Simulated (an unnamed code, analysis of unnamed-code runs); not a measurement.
## The vacancy V_O (F centre) in MgO (Fm-3m) at charge +1

Aim: the structure, spin and electronic states of V_O (F centre) in MgO (Fm-3m) with charge +1. The model is a cell of 216 host atoms with 1 O taken out.

Calculated with the unnamed code; plane-wave PAW DFT, PBEsol; relaxation and single points of a defect supercell at fixed charge in a uniform background.

## Step 1: Starting point

The cell holds 215 atoms: 108 Mg and 107 O. Cell: a = 12.643 Å, b = 12.643 Å, c = 12.643 Å, α = 90.0°, β = 90.0°, γ = 90.0°. It derives from MgO (space group Fm-3m). Nearest the centre at fractional (0.500, 0.500, 0.500): Mg115 at 2.11 Å, Mg130 at 2.11 Å, Mg177 at 2.11 Å, Mg106 at 2.11 Å, Mg108 at 2.11 Å, Mg107 at 2.11 Å, O142 at 2.98 Å, O189 at 2.98 Å. The cell carries charge +1.

Screening for the image-charge correction: ε∞ = 3.25, ε0 = 10.37, computed on the host (DFPT, PBEsol).

The cell's shortest repeat is 12.6 Å.

The total moment is held at 1 μB.

## Step 2: Relaxing the atoms, PBEsol

Random displacements of about 0.05 Å break the site symmetry at the start, so that the relaxation can reach a distorted minimum if there is one. Forces are taken at the zone centre alone. The cell holds 1 electron fewer than the neutral one, with a uniform background that keeps it neutral on the whole. The electron count is odd, so at least one spin is unpaired; this run locks the moment at 1 μB.

File qp1_M1.relax_smeared/input.yaml:

```yaml
crystal:
  lattice:
    - [4.2144038, 0.0, 0.0]
    - [0.0, 4.2144038, 0.0]
    - [0.0, 0.0, 4.2144038]
  atoms:
    - { symbol: Mg, position: [0.0, 0.0, 0.0] }
    - { symbol: Mg, position: [0.0, 0.5, 0.5] }
    - { symbol: Mg, position: [0.5, 0.0, 0.5] }
    - { symbol: Mg, position: [0.5, 0.5, 0.0] }
    - { symbol: O, position: [0.0, 0.0, 0.5] }
    - { symbol: O, position: [0.0, 0.5, 0.0] }
    - { symbol: O, position: [0.5, 0.0, 0.0] }
    - { symbol: O, position: [0.5, 0.5, 0.5] }
  supercell: [3, 3, 3]
  defects: [{ vacancy: 111 }]
total_charge: 1
basis:
  ecutwfc: 420
  xc_grid: 2
hamiltonian:
  xc: pbesol
kpoints:
  mp_grid: { grid: [1, 1, 1] }
magnetization:
  spin_polarized: true
  initial_magnetization: 1
  spin_locking: { lock_magnetization: hard }
scf:
  occupations: { method: fermi_dirac, width: 0.01 }
  max_iter: 60
output:
  forces: true
  charged_corrections: { epsilon: 3.25, static_epsilon: 10.37 }
relax:
  f_tol: 0.01
  max_steps: 80
  random_displacement: { amplitude: 0.05, seed: 7 }
checkpoint:
  write: "../qp1_M1.relax_smeared.run"
  compress: false
  write_wavefunctions: true
  write_every: 100000
```

The run is started by

```bash
dft run input.yaml --threads 12 --pin off --max-ram 56524MiB --backend cuda --events-out ev --progress --plain --runs-dir out
```

Numbers of over 12 decimals in the logs are rounded to 6 here.

The program printed:

```text
[... repeated set-up lines and file paths are left out, and long positions are rounded to six places ...]
Engine: dft, aarch64-unknown-linux-gnu
Pseudopotentials: kind: paw
Pseudopotential: Mg, paw, valence charge 10, recommended cutoff 420 eV (normal), Mg.paw
Pseudopotential: O, paw, valence charge 6, recommended cutoff 420 eV (normal), O.paw
Functional definition: PBEsol
  exchange = pbesol_x
  correlation = pbesol_c
[...]
Crystal: 215 atoms, lattice volume = 2021.027 Å³
Basis set: ecut = 420 eV, 39607 PW (Γ), exchange–correlation on 180×180×180 points (8 copies of the dense FFT grid, shifted against one another)
Bands: 1076, of which v1, the nominal top of the filled ones, is band 861 counted from 1 (860 counted from 0)
Symmetry: 1 space group operations
k-points: 1
Non-local potential: Mg, projectors of the file, l = 0: 3, l = 1: 2, l = 2: 1
Non-local potential: O, projectors of the file, l = 0: 2, l = 1: 2, l = 2: 1
PAW form: soft (Blöchl's): semilocal exchange-correlation on the pseudo side does not see the compensation charge
PAW frozen core: Mg, regenerated for the run's functional, and the local potential with it (the file was generated under x = pbe(κ = 0.804, μ = 0.219515), c = pbe(β = 0.066725))
PAW frozen core: O, regenerated for the run's functional, and the local potential with it (the file was generated under x = pbe(κ = 0.804, μ = 0.219515), c = pbe(β = 0.066725))
PAW one-centre angular grid: Mg, 110 points (default); XC on 64 Gauss nodes
PAW one-centre angular grid: O, 110 points (default); XC on 64 Gauss nodes
Initial density: superposition of atomic densities (chi_scale 0.1, normalization cell, long waves kept (reshape's long-wave potential 0.35 eV rms))
Starting moments: Σ|m| = 1 μB on 215 of 215 sites
Initial wavefunctions: pseudopotential atomic-orbital guess
[...]
Functional: x = pbesol(κ = 0.804, μ = 0.123457), c = pbesol(β = 0.046)
SCF iter   1: F=—  HF=-266843.619386 eV  |F-HF|=—  |Δ(HF+E_count)|=         —  Δρ=3.71e-2 (↑3.62e-2 ↓3.71e-2)  dr2=5.54e1  dr2_m=6.57e-2  M=1.000 μB ∫|m|=1.053 μB  β_m=0.30  ethr=3.10e-3  ⟨swp⟩=6.0  Hψ=9236  notcnv=0  defer=272
preconditioner: auto → Resta (q_TF=auto, 2.656 Å⁻¹)  ε∞=3.4  [insulator: Δε(μ)=0.627 eV  Ē_g=15.466 eV  σ=0.010 eV  W_gap=1.00  n_scr=618 (ndim 8)  ℏωp=24.2 eV  f_vac=0.000  D(μ)=0.00/eV (n_scr^D=0)  ε∞_Penn≈3.4]
spin=Collinear: Resta preconditioning applied to the charge; magnetization (m = ρ↑ − ρ↓) channel mixes plain (no charge-response kernel on spin).
SCF iter   2: F=—  HF=-266837.138274 eV  |F-HF|=—  |Δ(HF+E_count)|=    6.48e0  Δρ=2.55e-2 (↑2.49e-2 ↓2.55e-2)  dr2=2.82e1  dr2_m=3.74e-2  M=1.000 μB ∫|m|=1.051 μB  β_m=0.62  ethr=3.10e-3  ⟨swp⟩=2.0  Hψ=2485  notcnv=0  defer=422
[...]
SCF iter  10: F=-266835.998939 eV  HF=-266835.998939 eV  |F-HF|=3.17e-7  |Δ(HF+E_count)|=   2.99e-7  Δρ=2.84e-6 (↑2.74e-6 ↓2.84e-6)  dr2=4.60e-7  dr2_m=3.95e-10  M=1.000 μB ∫|m|=1.049 μB  ethr=1.45e-10  ⟨swp⟩=3.0  Hψ=3883  notcnv=0
SCF 1 converged in 10 iterations: F = -266835.998939 eV  dr2 = 4.60e-7
  greatest PAW one-centre occupation: 1.000 electrons in one spin orbital (limit 2), on the Mg atom at site 83 (counted from 0), in its partial waves of l = 0
relax step   1: F+E_penalty+E_count = -266835.99893866 eV  Δ(F+E_penalty+E_count) = +0.000e0 eV  max|allowed force component| = 2.179e0 eV/Å  Δτ_max = 0.0000 Å  (10 SCF iters, dr2 threshold 2.50e-6 eV, accepted)
[... the SCF cycles and remarks between the steps are left out from here to the last step ...]
relax step   2: F+E_penalty+E_count = -266838.56247434 eV  Δ(F+E_penalty+E_count) = -2.564e0 eV  max|allowed force component| = 6.263e-1 eV/Å  Δτ_max = 0.1355 Å  (6 SCF iters, dr2 threshold 1.00e-4 eV, accepted)
relax step   3: F+E_penalty+E_count = -266839.70386625 eV  Δ(F+E_penalty+E_count) = -1.141e0 eV  max|allowed force component| = 2.695e-2 eV/Å  Δτ_max = 0.0582 Å  (6 SCF iters, dr2 threshold 2.45e-5 eV, accepted)
relax step   4: F+E_penalty+E_count = -266839.70387223 eV  Δ(F+E_penalty+E_count) = -5.979e-6 eV  max|allowed force component| = 2.693e-2 eV/Å  Δτ_max = 0.0000 Å  (4 SCF iters, accepted)
[...]
SCF 5 converged in 5 iterations: F = -266839.704737 eV  dr2 = 5.94e-8
[...]
relax step   5: F+E_penalty+E_count = -266839.70473737 eV  Δ(F+E_penalty+E_count) = -8.651e-4 eV  max|allowed force component| = 1.423e-3 eV/Å  Δτ_max = 0.0027 Å  (5 SCF iters, accepted)
[...]
SCF converged after 5 iterations
[...]
- { symbol: O, position: [0.833194, 0.167114, 0.500054] }
    - { symbol: Mg, position: [0.667030, 0.000148, 0.666927] }
    - { symbol: Mg, position: [0.667042, 0.166707, 0.833497] }
    - { symbol: Mg, position: [0.833581, 0.000150, 0.833478] }
    - { symbol: Mg, position: [0.833599, 0.166707, 0.666939] }
    - { symbol: O, position: [0.666718, 0.000150, 0.833260] }
    - { symbol: O, position: [0.666462, 0.167190, 0.666356] }
    - { symbol: O, position: [0.833364, 0.000152, 0.666615] }
    - { symbol: O, position: [0.833351, 0.166957, 0.833246] }
    - { symbol: Mg, position: [0.667030, 0.333279, 5.467968412754386e-5] }
    - { symbol: Mg, position: [0.667636, 0.500150, 0.165569] }
    - { symbol: Mg, position: [0.833600, 0.333265, 0.166612] }
    - { symbol: Mg, position: [0.833777, 0.500151, 5.51551592026041e-5] }
    - { symbol: O, position: [0.666463, 0.333845, 0.167094] }
    - { symbol: O, position: [0.666936, 0.500151, 5.495839555850239e-5] }
    - { symbol: O, position: [0.833366, 0.333590, 5.326610767302866e-5] }
    - { symbol: O, position: [0.833196, 0.500150, 0.167016] }
    - { symbol: Mg, position: [0.666959, 0.333350, 0.333255] }
    - { symbol: Mg, position: [0.675128, 0.500152, 0.500051] }
    - { symbol: Mg, position: [0.834644, 0.332672, 0.500054] }
    - { symbol: Mg, position: [0.834645, 0.500150, 0.332576] }
    - { symbol: O, position: [0.665104, 0.335201, 0.500050] }
    - { symbol: O, position: [0.665108, 0.500150, 0.335103] }
    - { symbol: O, position: [0.833118, 0.333846, 0.333750] }
    - { symbol: O, position: [0.834893, 0.500150, 0.500052] }
    - { symbol: Mg, position: [0.666957, 0.333352, 0.666853] }
    - { symbol: Mg, position: [0.667635, 0.500152, 0.834542] }
    - { symbol: Mg, position: [0.833601, 0.333267, 0.833495] }
    - { symbol: Mg, position: [0.834643, 0.500151, 0.667530] }
    - { symbol: O, position: [0.666461, 0.333847, 0.833013] }
    - { symbol: O, position: [0.665106, 0.500151, 0.665001] }
    - { symbol: O, position: [0.833118, 0.333846, 0.666357] }
    - { symbol: O, position: [0.833195, 0.500152, 0.833091] }
    - { symbol: Mg, position: [0.667031, 0.667022, 5.369128900977656e-5] }
    - { symbol: Mg, position: [0.667043, 0.833593, 0.166609] }
    - { symbol: Mg, position: [0.833603, 0.667034, 0.166611] }
    - { symbol: Mg, position: [0.833582, 0.833575, 5.289746769250879e-5] }
    - { symbol: O, position: [0.666465, 0.666455, 0.167091] }
    - { symbol: O, position: [0.666719, 0.833358, 5.260840497765982e-5] }
    - { symbol: O, position: [0.833367, 0.666713, 5.362357939480047e-5] }
    - { symbol: O, position: [0.833353, 0.833345, 0.166858] }
    - { symbol: Mg, position: [0.666961, 0.666950, 0.333251] }
    - { symbol: Mg, position: [0.667635, 0.834637, 0.500052] }
    - { symbol: Mg, position: [0.834647, 0.667628, 0.500052] }
    - { symbol: Mg, position: [0.833601, 0.833594, 0.333168] }
    - { symbol: O, position: [0.665109, 0.665100, 0.500050] }
    - { symbol: O, position: [0.666463, 0.833113, 0.333744] }
    - { symbol: O, position: [0.833121, 0.666455, 0.333746] }
    - { symbol: O, position: [0.833194, 0.833190, 0.500052] }
    - { symbol: Mg, position: [0.666958, 0.666949, 0.666853] }
    - { symbol: Mg, position: [0.667042, 0.833591, 0.833497] }
    - { symbol: Mg, position: [0.833600, 0.667036, 0.833497] }
    - { symbol: Mg, position: [0.833599, 0.833593, 0.666939] }
    - { symbol: O, position: [0.666463, 0.666456, 0.833015] }
    - { symbol: O, position: [0.666463, 0.833111, 0.666357] }
    - { symbol: O, position: [0.833118, 0.666457, 0.666357] }
    - { symbol: O, position: [0.833351, 0.833346, 0.833247] }
```

The job ended after 9.6 s (1 × NVIDIA GB200 with 12 threads of Arm Neoverse V2, shared host; peak memory 3.9 GiB; 26 s of CPU time).

Relaxation path:

| step | energy less that of the first step (eV) | largest force component (eV/Å) |
| --- | --- | --- |
| 1 | 0.0000 | 2.1788 |
| 2 | -2.5635 | 0.6263 |
| 3 | -3.7049 | 0.0269 |
| 4 | -3.7049 | 0.0269 |
| 5 | -3.7058 | 0.0014 |

The atoms that moved most (Å, from the sites as typed, ahead of the random displacement, the mean shift of all atoms taken out):

| atom | dx | dy | dz | length |
| --- | --- | --- | --- | --- |
| Mg107 | 0.000 | -0.105 | 0.000 | 0.105 |
| Mg106 | -0.105 | 0.000 | 0.000 | 0.105 |
| Mg108 | 0.000 | 0.000 | -0.105 | 0.105 |
| Mg177 | 0.105 | 0.000 | 0.000 | 0.105 |
| Mg130 | 0.000 | 0.105 | 0.000 | 0.105 |
| Mg115 | 0.000 | 0.000 | 0.105 | 0.105 |
| O110 | 0.022 | 0.000 | 0.022 | 0.031 |
| O180 | -0.022 | 0.022 | 0.000 | 0.031 |

The largest force component ends at 0.0014 eV/Å, within the tolerance of 0.01 eV/Å. The energy fell by 3.71 eV, counted from the randomly displaced start.

Neighbours of the ideal centre at the end:

| atom | distance (Å) |
| --- | --- |
| Mg106 | 2.210 |
| Mg107 | 2.210 |
| Mg108 | 2.212 |
| Mg115 | 2.213 |
| Mg130 | 2.214 |
| Mg177 | 2.214 |
| O109 | 2.947 |
| O110 | 2.947 |
| O111 | 2.947 |
| O117 | 2.948 |
| O118 | 2.948 |
| O132 | 2.949 |
| O180 | 2.949 |
| O134 | 2.950 |
| O181 | 2.950 |
| O142 | 2.951 |

## Step 3: Single point

This run also reports how far each state near the gap is spread, and the spin density at the nuclei.

File qp1_M1.point/input.yaml:

```yaml
crystal:
  checkpoint: "../qp1_M1.relax_smeared.run"
  host: checkpoint
total_charge: 1
basis:
  ecutwfc: 420
  xc_grid: 2
hamiltonian:
  xc: pbesol
kpoints:
  mp_grid: { grid: [1, 1, 1] }
magnetization:
  spin_polarized: true
  initial_magnetization: 1
  spin_locking: { lock_magnetization: hard }
scf:
  occupations: { method: fermi_dirac, width: 0.01 }
  max_iter: 60
output:
  forces: true
  eigenvalues: true
  charged_corrections:
    epsilon: 3.25
    static_epsilon: 10.37
    defect_position: [0.5, 0.5, 0.5]
  eigenstates: { localisation: true }
  populations: true
  efg: {}
  band_densities: [{ bands: [v1, v1] }, { bands: [c1, c1] }]
  write_density: true
  write_potential: true
  volumetric_format: npy
checkpoint:
  read: "../qp1_M1.relax_smeared.run"
  write: "../qp1_M1.point.run"
  compress: false
  write_wavefunctions: false
  write_every: 100000
```

The program printed:

```text
Warning: the atoms were moved onto the symmetric positions of the space group found under crystal.symmetry.tolerance 1.0e-5 (fractional; no operation is sought that the atoms, as they stand in a round [...]
Warning: checkpoint.read: the run can stay near the saved state's solution: 168 site(s) moved relative to the saved geometry (max |Δs| = 4.673e-6 fractional); the SCF starts from the saved state under [...]
[...]
SCF 1 converged in 3 iterations: F = -266839.704738 eV  dr2 = 1.68e-9
[...]
SCF converged after 3 iterations
[...]
spilling = 0.009609 (of n_electrons = 1721.000000)
--- Band densities, each state counted as filled ---
[...]
```

It took 9.3 s on 1 × NVIDIA GB200 with 12 threads; peak memory 2.5 GiB; 52 s of CPU time.

From eigenstates.tsv, first k-point; energies on the run's zero. The participation number counts the atoms that a state is spread over, of 215; bands count from 0.

| spin | band | energy (eV) | occupation | participation | largest share on | share |
| --- | --- | --- | --- | --- | --- | --- |
| down | 854 | 7.655 | 1.00 | 67.1 | O78 | 0.03 |
| down | 855 | 7.655 | 1.00 | 73.9 | O77 | 0.03 |
| down | 856 | 7.655 | 1.00 | 69.7 | O55 | 0.03 |
| down | 857 | 7.954 | 1.00 | 112.5 | O6 | 0.01 |
| down | 858 | 7.954 | 1.00 | 112.1 | O13 | 0.01 |
| down | 859 | 7.954 | 1.00 | 113.0 | O7 | 0.01 |
| down | 860 | 11.148 | 0.00 | 15.3 | Mg106 | 0.10 |
| down | 861 | 12.787 | 0.00 | 203.4 | Mg106 | 0.01 |
| down | 862 | 14.285 | 0.00 | 84.6 | Mg106 | 0.04 |
| down | 863 | 14.285 | 0.00 | 84.4 | Mg108 | 0.05 |
| down | 864 | 14.285 | 0.00 | 84.5 | Mg107 | 0.04 |
| up | 855 | 7.654 | 1.00 | 79.2 | O45 | 0.02 |
| up | 856 | 7.654 | 1.00 | 68.9 | O55 | 0.03 |
| up | 857 | 7.953 | 1.00 | 112.0 | O7 | 0.01 |
| up | 858 | 7.953 | 1.00 | 112.0 | O5 | 0.01 |
| up | 859 | 7.953 | 1.00 | 111.2 | O30 | 0.01 |
| up | 860 | 9.845 | 1.00 | 14.2 | Mg106 | 0.10 |
| up | 861 | 12.713 | 0.00 | 213.9 | O5 | 0.01 |
| up | 862 | 14.041 | 0.00 | 32.8 | Mg106 | 0.08 |
| up | 863 | 14.041 | 0.00 | 31.8 | Mg107 | 0.09 |
| up | 864 | 14.041 | 0.00 | 34.5 | Mg108 | 0.08 |
| up | 865 | 14.502 | 0.00 | 136.0 | O79 | 0.02 |

Under PBEsol at the zone centre alone, the highest filled state is spin up, spread over 14 of 215 atoms, and the lowest empty one, 1.30 eV above it, is spin down, spread over 15 of 215 atoms.

The atoms' spheres hold 0.26 of the 1 μB, none over 0.02 μB.

Isotropic hyperfine couplings from the contact spin densities (Fermi contact term with core polarisation, no dipolar part), the largest:

| atom | isotope | distance from the centre (Å) | contact spin density (e/Å³) | A (MHz) |
| --- | --- | --- | --- | --- |
| O109 | 17O | 2.95 | 0.144 | -12.9 |
| O110 | 17O | 2.95 | 0.144 | -12.9 |
| O111 | 17O | 2.95 | 0.144 | -12.9 |
| O117 | 17O | 2.95 | 0.144 | -12.9 |
| O118 | 17O | 2.95 | 0.144 | -12.9 |
| O132 | 17O | 2.95 | 0.144 | -12.9 |
| O134 | 17O | 2.95 | 0.144 | -12.9 |
| O142 | 17O | 2.95 | 0.144 | -12.9 |
| O180 | 17O | 2.95 | 0.144 | -12.9 |
| O181 | 17O | 2.95 | 0.144 | -12.9 |

From the caveats of place-levels on the PBEsol run of this state at the zone centre alone, each cut to its opening words:

- charge +1 (1 μB): its only k-point is the zone centre, where a defect's energies can be off by tenths of an eV or more
- charge +1 (1 μB): flagged: stability check not made

## Step 4: Results

```json
{
 "charge": "+1",
 "total moment": "1.00 μB, locked in the input",
 "energy gained in the first finished relaxation of this state as set up": "3.71 eV, from the randomly displaced start",
 "largest displacement from the ideal sites": "0.11 Å",
 "atoms nearest to the centre": "Mg 2.21, Mg 2.21, Mg 2.21, Mg 2.21, Mg 2.21, Mg 2.21 Å",
 "correction by place-levels, image charge and alignment (PBEsol)": "0.12 eV",
 "highest filled state at the first k-point": "spin up, spread over 14 of 215 atoms",
 "lowest empty state at the first k-point": "1.30 eV above it, spin down, spread over 15 of 215 atoms",
 "largest contact hyperfine coupling": "-12.9 MHz (17O, O109)"
}
```

At charge +1 the cell relaxes by 3.71 eV from its start (a figure that depends in part on that start) in its first finished relaxation; after the last one (PBEsol) atoms stand up to 0.11 Å from the ideal sites; at the first k-point the highest filled state is spread over 14 of 215 atoms and the lowest empty one lies 1.30 eV above it. place-levels (PBEsol) holds charge +1 at 1 μB, and puts (+1/0) at 2.58 eV above the valence top, with a gap of 4.62 eV. The energy fell by 3.706 eV from the randomly displaced start; against the sites as typed, Mg107 ends farthest off, by 0.11 Å, once the mean shift is taken out. Against a neutral run at the same places, place-levels reads the difference in charge as narrow (1.68 Å where it is widest against the cell, wide from 2.19 Å); the carrier so read can be that of either run. Keep in mind: PBEsol makes the gap too small and tends to spread out bound carriers.

[Logs are printed without paths, hosts, clocks, repeated set-up lines and the standing remarks that a program may print on its own settings, such as how far it seeks lower states.]

[Hosts, paths, dates, database ids (printed as entryN), source tags and the programs' standing remarks are cut or masked in the printed files.]

[A defect's name tells the site on which it was built; relaxed atoms can leave that site.]

[For some hosts the program warned that the k-mesh of the response run may be too coarse for force constants and the static dielectric constant; such warnings are not shown here.]
